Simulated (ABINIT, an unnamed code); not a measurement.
AlP (P6_3mc), treated twice.

```xyz
4
Lattice="3.8635 0.0000 0.0000 -1.9317 3.3459 0.0000 0.0000 0.0000 6.3414" Properties=species:S:1:pos:R:3 pbc="T T T"
Al    0.0000    2.2306    0.0004
Al    1.9317    1.1153    3.1712
P     0.0000    2.2306    2.3776
P     1.9317    1.1153    5.5483
```

The cell and positions are those that the Materials Project relaxed with its own functionals (PBE, PBE+U or r2SCAN), kept fixed. This is not the form that AlP usually takes at ambient conditions.

The first (ABINIT, G0W0 on LDA, norm-conserving files, 3×3×2 mesh, 83 bands, screening to 114.3 eV, Godby-Needs plasmon pole) moved the gap on the mesh from 2.10 eV to 2.90 eV.

**Question.** What gap does the second give (unnamed code, G0W0 on LDA, PAW, 3×3×2 mesh, 83 bands, screening to 114.29 eV, contour deformation)?

2.66 eV, that is −0.25 eV from the first. The starting gaps already differ by −0.06 eV, and the corrections by −0.19 eV.

In the G0W0 run levels were corrected at 2 k points alone, so a gap called «on the mesh» is the least over those, and an edge elsewhere would be missed.

A denser mesh or path gives a starting gap of 1.81 eV: the GW mesh misses a band edge, so its gaps are not the fundamental one.

Wall times in the study that this comes from, which may hold more runs than are used here (LDA, AlP, 4 atoms), on 1 thread of Arm Neoverse V1, shared host:

| program | run | k-mesh | cutoff | empty bands | screening cutoff | frequencies | wall time |
| --- | --- | --- | --- | --- | --- | --- | --- |
| unnamed code | G0W0 | 3×3×2 | 420 eV | 75 | 114.3 eV | contour deformation | 8.4 s |

Each time is that of one step. Some steps read the files of earlier runs, which need not all be listed here.

[Paths, hosts, dates, memory and timing lines, banners, echoed tables and standing remarks are left out of the program output.]

[Logs are printed without paths, hosts, clocks, repeated set-up lines and the standing remarks that a program may print on its own settings, such as how far it seeks lower states.]

[Runs of the session that timed out or met a known fault of the program may be left out.]

[Hosts, paths, dates, database ids (printed as entryN), source tags and the programs' standing remarks are cut or masked in the printed files.]

[G0W0 gaps are taken among the corrected bands and points alone; a level outside them can change the order at an edge.]

[Where the unnamed code stands beside ABINIT at settings called matched, ABINIT's density can come from a denser mesh and the files from another edition; pairs whose starting gaps differed by over 0.03 eV were left out, so agreement reads better than it is.]
